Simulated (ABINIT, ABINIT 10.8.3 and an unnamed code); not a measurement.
# Do two plane-wave codes agree on PbI2 (P-3m1)?

Aim: repeat a many-body step on PbI2 (P-3m1) in a second program.

Calculated with ABINIT 10.8.3 and the unnamed code; PBE and many-body steps on it, plane waves.

## 1. The starting structure

Symmetry: P-3m1, No. 164, trigonal system. Conventional cell: a = 4.555 Å, b = 4.555 Å, c = 6.977 Å, α = 90.00°, β = 90.00°, γ = 120.00°. Nearest to Pb lie 6 I at 3.21 Å. Nearest to I lie 3 Pb at 3.21 Å. Farther neighbours and most contacts between anions are not listed.

The cell and positions come from the Crystallography Open Database and are kept as given unless a step says otherwise. Spin-orbit coupling is left out unless a step names it.

## 2. Empty states on the mesh, 3×3×2 mesh, 728 bands

This step: ABINIT 10.8.3; DFT, PBE, plane waves, norm-conserving pseudopotentials.

The sums over transitions need many empty states on a uniform mesh; this step solves for them.

Contents of run.abi:

```
acell 3*1.0 Angstrom
rprim 
  4.554999999978 0.000000000005 0.000000000000
  -2.277499999993 3.944745714217 0.000000000000
  0.000000000000 0.000000000000 6.977000000000
ntypat 2
znucl 82 53
natom 3
typat 1 2 2
xred 
  0.000000000000 0.000000000000 0.000000000000
  0.333333333333 0.666666666667 0.265000000000
  0.666666666667 0.333333333333 0.735000000000
pp_dirpath "pseudos"
pseudos "Pb.upf, I.upf"
ecut 34
ngkpt 3 3 2
nshiftk 1
shiftk 0 0 0
kptopt 1
chksymbreak 0
iscf -2
irdden 1
istwfk *1
nband 728
nbdbuf 66
tolwfr 1e-09
nstep 60
prtvol 0
indata_prefix "in"
outdata_prefix "out"
tmpdata_prefix "tmp"
```

The run is started by

```sh
OMP_NUM_THREADS=2 mpirun -n 6 abinit run.abi > log
```

Numbers of over 12 decimals in the logs are rounded to 6 here.

The log of the run:

```text
.Version 10.8.3 of ABINIT. v10.8.2 released Aug 2026.

 Symmetries : space group P-3 m 1 (#164); Bravais hP (primitive hexag.)
[... echo of the input left out ...]
== DATASET  1 ==================================================================
-   mpi_nproc: 6, omp_nthreads: 2 (-1 if OMP is not activated)

--- !DatasetInfo
iteration_state: {dtset: 1, }
dimensions: {natom: 3, nkpt: 6, mband: 728, nsppol: 1, nspinor: 1, nspden: 1, mpw: 8051, }
cutoff_energies: {ecut:  34.0, pawecutdg:  -1.0, }
[...]
6.43866    6.43866    6.44185    6.45098    6.45990    6.45994    6.46713    6.46721
   6.48401    6.55165    6.55542    6.55702    6.56356    6.56532    6.56930    6.58092
 prteigrs : prtvol=0 or 1, do not print more k-points.

== END DATASET(S) ==============================================================
================================================================================

 -outvars: echo values of variables after computation  --------
            nband         728
             nkpt           6
          spgroup         164
 [... the other variables as echoed above ...]

 Calculation completed.
```

Numbers from this step:

- gap: 2.234 eV
- k of the valence top: 0, 0, 0.5
- k of the conduction bottom: 0, 0, 0.5
- least direct gap: 2.234 eV
- k points computed: 6
- lowest point of the top converged band, above the valence top: 159.3616 eV

On this mesh the gap is 2.234 eV.

The density comes from a self-consistent run that is not shown.

## 3. Screening, 3×3×2 mesh, 291 bands, screening to 176.9 eV

The RPA dielectric matrix is built and inverted for each q.

This step: RPA screening on PBE, plane waves, norm-conserving pseudopotentials.

run.abi: that of step 2 with these lines changed.

```diff
@@ -21,10 +21,11 @@
 chksymbreak 0
-iscf -2
-irdden 1
 istwfk *1
-nband 728
-nbdbuf 66
-tolwfr 1e-09
-nstep 60
-prtvol 0
+occopt 1
+irdwfk 1
+optdriver 3
+nband 291
+ecuteps 6.5
+inclvkb 2
+awtr 1
+symchi 1
 indata_prefix "in"
```

The run is started by

```sh
OMP_NUM_THREADS=1 mpirun -n 16 abinit run.abi > log
```

The log of the run:

```text
.Version 10.8.3 of ABINIT. v10.8.2 released Aug 2026.

 Symmetries : space group P-3 m 1 (#164); Bravais hP (primitive hexag.)
[... echo of the input left out ...]
== DATASET  1 ==================================================================
-   mpi_nproc: 16, omp_nthreads: 1 (-1 if OMP is not activated)

--- !DatasetInfo
iteration_state: {dtset: 1, }
dimensions: {natom: 3, nkpt: 6, mband: 291, nsppol: 1, nspinor: 1, nspden: 1, mpw: 8051, }
cutoff_energies: {ecut:  34.0, pawecutdg:  -1.0, }
electrons: {nelect:   7.20000000E+01, charge:   0.00000000E+00, occopt:   1.00000000E+00, tsmear:   1.00000000E-02, }

 SCREENING: Calculation of the susceptibility and dielectric matrices

 Based on a program developped by R.W. Godby, V. Olevano, G. Onida, and L. Reining.
 Incorporated in ABINIT by V. Olevano, G.-M. Rignanese, and M. Torrent.
.Using double precision arithmetic ; gwpc =  8

[... cell and pseudopotentials left out ...]
--------------------------------------------------------------------------------

 ==== K-mesh for the wavefunctions ====
 Number of points in the irreducible wedge :     6
[... list of points left out ...]
 Together with 12 symmetry operations and time-reversal symmetry
 yields    18 points in the full Brillouin Zone.

 ==== Q-mesh for the screening function ====
 Number of points in the irreducible wedge :     6
[... list of points left out ...]
 Together with 12 symmetry operations and time-reversal symmetry
 yields    18 points in the full Brillouin Zone.

 setmesh: FFT mesh size selected  =    30x   30x   50
          total number of points  =        45000

 vcoul_init : cutoff-mode = AUXILIARY_FUNCTION
 q-points for optical limit:   1
     1)      0.000010    0.000020    0.000030

- screening: taking advantage of time-reversal symmetry
- Maximum band index for partially occupied states nbvw = 36
- Remaining bands to be divided among processors   nbcw = 255
- Number of bands treated by each node ~15

 Number of electrons calculated from density =   72.0000; Expected =   72.0000
 average of density, n =  0.085106
 r_s =    1.4103
 omega_plasma =   28.1407 [eV]

 calculating chi0 at frequencies [eV] :
  1    0.000000E+00    0.000000E+00
  2    0.000000E+00    2.814074E+01

--------------------------------------------------------------------------------
  q-point number  1        q = ( 0.000000, 0.000000, 0.000000) [r.l.u.]
--------------------------------------------------------------------------------
[... chi0 elements left out ...]
 For q-point:  0.000010 0.000020 0.000030
  dielectric constant =   6.0888
  dielectric constant without local fields =   7.5594

  Average fulfillment of the sum rule on Im[epsilon] for q-point    1 :     72.84  [%]
[... wings left out ...]
  q-point number  2        q = ( 0.333333, 0.000000, 0.000000) [r.l.u.]
--------------------------------------------------------------------------------
[... chi0 elements left out ...]
  Average fulfillment of the sum rule on Im[epsilon] for q-point    2 :     76.55  [%]

 [... 4 further q-points ...]
```

This step gave:

| Property | Result |
| --- | --- |
| ε∞ with local fields, on this mesh, along the program's q direction | 6.089 |
| the same without local fields | 7.559 |
| plasma frequency | 28.14 eV |
| plane waves in the screening matrix | 651 |

Local fields lower ε∞ by 19 %. On a Γ-centred mesh this coarse the value itself is usually too large, while a short band sum pulls it down.

## 4. ABINIT, norm-conserving, Godby-Needs plasmon pole

The self-energy is evaluated for the states that the input lists, and the levels follow from it, in one-shot runs by the linearised quasiparticle equation.

This step: G0W0 on PBE, plane waves, norm-conserving pseudopotentials.

run.abi: that of step 3 with these lines changed.

```diff
@@ -24,8 +24,17 @@
 irdwfk 1
-optdriver 3
+optdriver 4
 nband 291
+gwcalctyp 0
+ecutsigx 34
+symsigma 1
+nkptgw 2
+kptgw 
+  0.0000000000 0.0000000000 0.5000000000
+  0.0000000000 0.0000000000 0.0000000000
+bdgw 
+  34 39
+  34 39
 ecuteps 6.5
-inclvkb 2
-awtr 1
-symchi 1
+irdscr 1
+ppmodel 1
 indata_prefix "in"
```

The log of the run:

```text
.Version 10.8.3 of ABINIT. v10.8.2 released Aug 2026.

 Symmetries : space group P-3 m 1 (#164); Bravais hP (primitive hexag.)
[... echo of the input left out ...]
== DATASET  1 ==================================================================
-   mpi_nproc: 16, omp_nthreads: 1 (-1 if OMP is not activated)

--- !DatasetInfo
iteration_state: {dtset: 1, }
dimensions: {natom: 3, nkpt: 6, mband: 291, nsppol: 1, nspinor: 1, nspden: 1, mpw: 8051, }
cutoff_energies: {ecut:  34.0, pawecutdg:  -1.0, }
electrons: {nelect:   7.20000000E+01, charge:   0.00000000E+00, occopt:   1.00000000E+00, tsmear:   1.00000000E-02, }

 SIGMA: Calculation of the GW corrections

 Based on a program developped by R.W. Godby, V. Olevano, G. Onida, and L. Reining.
 Incorporated in ABINIT by V. Olevano, G.-M. Rignanese, and M. Torrent.
.Using double precision arithmetic ; gwpc =  8

[... cell and pseudopotentials left out ...]
--------------------------------------------------------------------------------

 ==== K-mesh for the wavefunctions ====
 Number of points in the irreducible wedge :     6
[... list of points left out ...]
 Together with 12 symmetry operations and time-reversal symmetry
 yields    18 points in the full Brillouin Zone.

 ==== Q-mesh for screening function ====
 Number of points in the irreducible wedge :     6
[... list of points left out ...]
 Together with 12 symmetry operations and time-reversal symmetry
 yields    18 points in the full Brillouin Zone.

 vcoul_init : cutoff-mode = AUXILIARY_FUNCTION
 q-points for optical limit:   1
     1)      0.000010    0.000020    0.000030
 setmesh: FFT mesh size selected  =    40x   40x   72
          total number of points  =       115200

 Number of electrons calculated from density =   72.0000; Expected =   72.0000
 average of density, n =  0.085106
 r_s =    1.4103
 omega_plasma =   28.1407 [eV]

 === KS Band Gaps ===
  >>>> For spin  1
   Minimum direct gap =   2.2338 [eV], located at k-point      :   0.0000  0.0000  0.5000
   Fundamental gap    =   2.2338 [eV], Top of valence bands at :   0.0000  0.0000  0.5000
                                       Bottom of conduction at :   0.0000  0.0000  0.5000
 SIGMA fundamental parameters:
 PLASMON POLE MODEL  1
 number of plane-waves for SigmaX                 8051
 number of plane-waves for SigmaC and W            651
 number of plane-waves for wavefunctions          8051
 number of bands                                   291
 number of independent spin polarizations            1
 number of spinorial components                      1
 number of k-points in IBZ                           6
 number of q-points in IBZ                           6
 number of symmetry operations                      12
 number of k-points in BZ                           18
 number of q-points in BZ                           18
 number of frequencies for dSigma/dE                 9
 frequency step for dSigma/dE [eV]                0.25
 number of omega for Sigma on real axis              0
 max omega for Sigma on real axis  [eV]           0.00
 zcut for avoiding poles [eV]                     0.10

 EPSILON^-1 parameters (SCR file):
 dimension of the eps^-1 matrix on file            651
 dimension of the eps^-1 matrix used               651
 number of plane-waves for wavefunctions          8051
 number of bands                                   291
 number of q-points in IBZ                           6
 number of frequencies                               2
 number of real frequencies                          1
 number of imag frequencies                          1

 matrix elements of self-energy operator (all in [eV])

 Perturbative Calculation

--- !SelfEnergy_ee
iteration_state: {dtset: 1, }
kpoint     : [   0.000,    0.000,    0.500, ]
spin       : 1
KS_gap     :    2.234
QP_gap     :    3.097
Delta_QP_KS:    0.863
data: !SigmaeeData |
     Band     E0 <VxcDFT>   SigX SigC(E0)      Z dSigC/dE  Sig(E)    E-E0       E
       34   3.214 -13.619 -16.284   1.677   0.797  -0.255 -14.407  -0.788   2.426
       35   3.214 -13.619 -16.284   1.677   0.797  -0.255 -14.407  -0.788   2.426
       36   3.966 -13.941 -15.803   1.098   0.803  -0.245 -14.554  -0.614   3.352
       37   6.200  -9.978  -6.277  -3.398   0.824  -0.214  -9.729   0.249   6.449
       38   7.163 -10.948  -7.106  -3.396   0.818  -0.222 -10.583   0.365   7.528
       39   7.163 -10.948  -7.106  -3.396   0.818  -0.222 -10.583   0.365   7.528

--- !SelfEnergy_ee
iteration_state: {dtset: 1, }
kpoint     : [   0.000,    0.000,    0.000, ]
spin       : 1
KS_gap     :    3.192
QP_gap     :    4.189
Delta_QP_KS:    0.997
data: !SigmaeeData |
     Band     E0 <VxcDFT>   SigX SigC(E0)      Z dSigC/dE  Sig(E)    E-E0       E
[...]
37   6.445 -10.167  -6.467  -3.372   0.821  -0.217  -9.897   0.270   6.715
       38   7.346 -11.220  -7.300  -3.443   0.816  -0.225 -10.830   0.390   7.736
       39   7.346 -11.220  -7.300  -3.443   0.816  -0.225 -10.830   0.390   7.736

== END DATASET(S) ==============================================================
================================================================================

 -outvars: echo values of variables after computation  --------
           etotal      0.0000000000E+00
            nband         291
             nkpt           6
          spgroup         164
 [... the other variables as echoed above ...]

 Calculation completed.
```

This step gave:

```yaml
g0w0_gap_on_the_points_computed: 3.097 eV
starting_gap_on_the_mesh: 2.234 eV
k_of_the_valence_top: 0, 0, 0.5
k_of_the_conduction_bottom: 0, 0, 0.5
z_at_the_valence_top: 0.803
z_at_the_conduction_bottom: 0.824
least_direct_g0w0_gap_on_the_computed_points: 3.097 eV
```

The gap on the mesh goes from 2.23 eV to 3.10 eV, a correction of +0.86 eV.

## 5. The unnamed code, norm-conserving, Godby-Needs plasmon pole

This step: unnamed code; G0W0 on PBE, plane waves, norm-conserving pseudopotentials.

G0W0 replaces the xc potential by the self-energy, built once from these orbitals. Only a window of levels is corrected, while the sums run over the empty bands that the input names.

Contents of input.yaml:

```yaml
crystal:
  lattice:
    - [4.555, 0.0, 0.0]
    - [-2.2775, 3.9447457142, 0.0]
    - [0.0, 0.0, 6.977]
  atoms:
    - { symbol: Pb, position: [0.0, 0.0, 0.0] }
    - { symbol: I, position: [0.3333333333, 0.6666666667, 0.265] }
    - { symbol: I, position: [0.6666666667, 0.3333333333, 0.735] }
kpoints:
  mp_grid: { grid: [3, 3, 2] }
hamiltonian:
  xc: pbe
  pseudopotentials: { kind: nc, accuracy: stringent }
scf:
  occupations: { method: fixed }
gw:
  n_empty_bands: 255
  ecut_chi: 176.87
  qp_bands: [v2, c2]
  qp_kpoints: [[0.0, 0.0, 0.5], [0.0, 0.0, 0.0]]
  screening: { model: godby_needs }
  pair_densities: pseudo
  plasmon_pole_fit_frequency: 28.1407
basis:
  ecutwfc: 925.19
```

The run is started by

```sh
dft run input.yaml --threads 16 --pin off --max-ram 29491MiB --backend cpu --events-out ev --progress --plain --runs-dir out
```

The log of the run:

```text
Warning: basis.ecutwfc = 925.19 eV is below the records' recommended 1530 eV, and the density's cutoff is lower with it unless basis.ecutrho_ratio is high enough to keep the records' density cutoff: compare with a run at a higher cutoff
Engine: dft, aarch64-unknown-linux-gnu
Pseudopotentials: kind: nc
Pseudopotential: Pb, nc, valence charge 22, recommended cutoff 1197.300995 eV (normal), Pb.nc.paw (PseudoDojo's, or run here from an input of PseudoDojo's; its table is named by hamiltonian.pseudopotentials.accuracy)
Pseudopotential: I, nc, valence charge 25, recommended cutoff 1530 eV (normal), I.nc.paw (PseudoDojo's, or run here from an input of PseudoDojo's; its table is named by hamiltonian.pseudopotentials.accuracy)
Functional definition: PBE
  parameter kappa = 0.804
  parameter beta = 0.066725
  exchange = pbe_x(kappa = kappa, mu = beta*pi^2/3)
  correlation = pbe_c(beta = beta)
Crystal: 3 atoms, lattice volume = 125.365 Å³
Basis set: ecut = 925.19 eV, 8051 PW (Γ)
Bands: 44, of which v1, the nominal top of the filled ones, is band 36 counted from 1 (35 counted from 0)
Symmetry: 12 space group operations
Space group: P-3m1 (ITA 164), of the structure as read, at distance tolerance 5.0e-5 Å
k-points: 6 of 18
Non-local potential: Pb, projectors of the file, l = 0: 2, l = 1: 2, l = 2: 2, l = 3: 1
Non-local potential: I, projectors of the file, l = 0: 2, l = 1: 2, l = 2: 2, l = 3: 2
Initial density: superposition of atomic densities (chi_scale 0.1, normalization cell, long waves kept (reshape's long-wave potential 0.08 eV rms))
Initial wavefunctions: pseudopotential atomic-orbital guess
Functional: x = pbe(κ = 0.804, μ = 0.219515), c = pbe(β = 0.066725)
SCF iter   1: F=—  HF=-22719.433111 eV  |F-HF|=—  |Δ(HF+E_count)|=         —  Δρ=6.33e-2  dr2=1.82e0  ethr=3.10e-3  ⟨swp⟩=6.3  Hψ=897  notcnv=0  defer=33
preconditioner: auto → Resta (q_TF=auto, 2.487 Å⁻¹)  ε∞=2.3  [insulator: Δε(μ)=1.969 eV  Ē_g=15.227 eV  n_scr=34 (ndim 8)  ℏωp=17.5 eV  f_vac=0.196  ε∞_Penn≈2.3]
SCF iter   2: F=—  HF=-22718.861322 eV  |F-HF|=—  |Δ(HF+E_count)|=   5.72e-1  Δρ=2.21e-2  dr2=1.08e-1  ethr=2.52e-3  ⟨swp⟩=3.5  Hψ=524  notcnv=0  defer=32
SCF iter   3: F=—  HF=-22718.852669 eV  |F-HF|=—  |Δ(HF+E_count)|=   8.65e-3  Δρ=8.49e-3  dr2=1.86e-2  ethr=1.49e-4  ⟨swp⟩=3.0  Hψ=484  notcnv=0  defer=33
SCF iter   4: F=—  HF=-22718.857831 eV  |F-HF|=—  |Δ(HF+E_count)|=   5.16e-3  Δρ=7.97e-4  dr2=7.30e-4  ethr=2.59e-5  ⟨swp⟩=3.0  Hψ=476  notcnv=0  defer=33
SCF iter   5: F=—  HF=-22718.858437 eV  |F-HF|=—  |Δ(HF+E_count)|=   6.06e-4  Δρ=2.31e-4  dr2=4.05e-5  ethr=1.01e-6  ⟨swp⟩=2.0  Hψ=314  notcnv=0  defer=33
SCF iter   6: F=—  HF=-22718.858524 eV  |F-HF|=—  |Δ(HF+E_count)|=   8.71e-5  Δρ=3.82e-5  dr2=1.53e-6  ethr=5.63e-8  ⟨swp⟩=2.0  Hψ=319  notcnv=0  defer=32
SCF iter   7: F=—  HF=-22718.858528 eV  |F-HF|=—  |Δ(HF+E_count)|=   4.18e-6  Δρ=1.87e-5  dr2=2.40e-7  ethr=1.39e-10  ⟨swp⟩=15.7  Hψ=1510  notcnv=0
SCF iter   8: F=-22718.858528 eV  HF=-22718.858528 eV  |F-HF|=2.22e-8  |Δ(HF+E_count)|=   2.68e-7  Δρ=3.87e-6  dr2=1.39e-8  ethr=1.39e-10  ⟨swp⟩=4.5  Hψ=856  notcnv=0
SCF 1 converged in 8 iterations: F = -22718.858528 eV  dr2 = 1.39e-8
NSCF: frozen V_eff on 6 k-points
G₀W₀ screening: q 1/6
[... further progress lines ...]
NSCF: frozen V_eff on 1 k-points
NSCF: frozen V_eff on 1 k-points
SCF converged after 8 iterations
Free energy (F): -22718.858528 eV
Harris-Foulkes:  -22718.858528 eV  (|F-HF|=2.22e-8)
Internal energy: -22718.858528 eV  (E = F + TS)
E sigma→0 (E₀):  -22718.858528 eV
Fermi energy:    6.498797 eV
--- Per-component energies (eV) ---
  E_band       = -3571.607338
  E_kinetic    = 7311.936215
  E_local      = -25577.516294  (includes V_loc(G=0)·N_el)
  E_nonlocal   = 35.928506
  E_hartree    = 8501.156155
  E_xc         = -3080.413547
  E_vxc        = -2344.272954  (∫ρ·V_xc dr)
  E_ewald      = -9909.949564
  E_smearing   = -0.000000  (= −TS)
  E_closure    = 0.000000  (closes the sum)
  Σ components = -22718.858528   (vs F -22718.858528, Δ=0.00e0)
--- Band table (eV; the first three rows and the last of 6) ---
  k-point 0: bands = [... 32 lower, 5.4797, 5.5701, 5.5701, 5.7863, 8.9762, 9.8773, 9.8773, 12.9222, ... 4 higher]
  k-point 1: bands = [... 32 lower, 5.3454, 5.7470, 5.7470, 6.4988, 8.7303, 9.6936, 9.6936, 12.9709, ... 4 higher]
  k-point 2: bands = [... 32 lower, 4.5901, 5.4464, 5.7562, 6.1836, 9.3924, 10.2058, 10.7290, 11.9846, ... 4 higher]
  k-point 5: bands = [... 32 lower, 3.8400, 5.7303, 5.7303, 6.4181, 9.8914, 9.8914, 10.6859, 13.6011, ... 4 higher]
--- G₀W₀: ω_p = 28.1407 eV, 18 q-points, 255 empty bands' worth ---
  eigenvalues of the whole cell's RPA ε∞ on this k-mesh (on a slab, of 1 + 4πα/V) = 4.8324, 6.6124, 6.6124; static W/v taken at q = 0 is 0.164735
  GN-PPA: 3139442/8050699 pairs with Re ω̃² < 0 across q-mesh
  bands read: the sum over 291 bands ends inside a degenerate multiplet in 2 slots, whose members it reads at an even weight; the widest, k=4: bands 291 to 292 (counted from 1) at 1/2 each
    ik  band        ε_KS         Σx   Σc(E_QP)       V_xc       Z   E_QP_lin       E_QP  E_QP is
     0    35      5.5701   -16.4964     2.1117   -13.4448  0.7916     4.6241     4.6301  root
     0    36      5.7863   -16.3530     1.9649   -13.5377  0.7910     4.9321     4.9360  root
     0    37      8.9762    -6.4773    -3.5184   -10.1691  0.8170     9.1498     9.1496  root
     0    38      9.8773    -7.3111    -3.6108   -11.2211  0.8121    10.1770    10.1765  root
     1    35      5.7470   -16.5892     2.0529   -13.6178  0.7931     4.8222     4.8286  root
     1    36      6.4988   -16.1046     1.4104   -13.9395  0.7977     5.7407     5.7441  root
     1    37      8.7303    -6.2833    -3.5430    -9.9795  0.8199     8.8836     8.8834  root
     1    38      9.6936    -7.1165    -3.5556   -10.9487  0.8140     9.9707     9.9702  root
```

Wall time 14 s (16 threads); peak memory 2.5 GiB; 3.4 min of CPU time.

This step gave:

```yaml
g0w0_gap_on_the_points_computed: 3.139 eV
starting_gap_on_the_mesh: 2.232 eV
z_at_the_valence_top: 0.7977
z_at_the_conduction_bottom: 0.8199
k_of_the_valence_top: 0, 0, -0.5
k_of_the_conduction_bottom: 0, 0, -0.5
gap_by_the_linearised_equation: 3.143 eV
```

Against G0W0 in ABINIT (3×3×2 mesh, 291 bands, screening to 176.9 eV, Godby-Needs plasmon pole), the gap moves by +0.042 eV.

[end of part 1 of 2]

[Paths, hosts, dates, memory and timing lines, banners, echoed tables and standing remarks are left out of the program output.]

[Logs are printed without paths, hosts, clocks, repeated set-up lines and the standing remarks that a program may print on its own settings, such as how far it seeks lower states.]

[Runs of the session that timed out or met a known fault of the program may be left out.]

[Hosts, paths, dates, database ids (printed as entryN), source tags and the programs' standing remarks are cut or masked in the printed files.]

[G0W0 gaps are taken among the corrected bands and points alone; a level outside them can change the order at an edge.]

[Where the unnamed code stands beside ABINIT at settings called matched, ABINIT's density can come from a denser mesh and the files from another edition; pairs whose starting gaps differed by over 0.03 eV were left out, so agreement reads better than it is.]
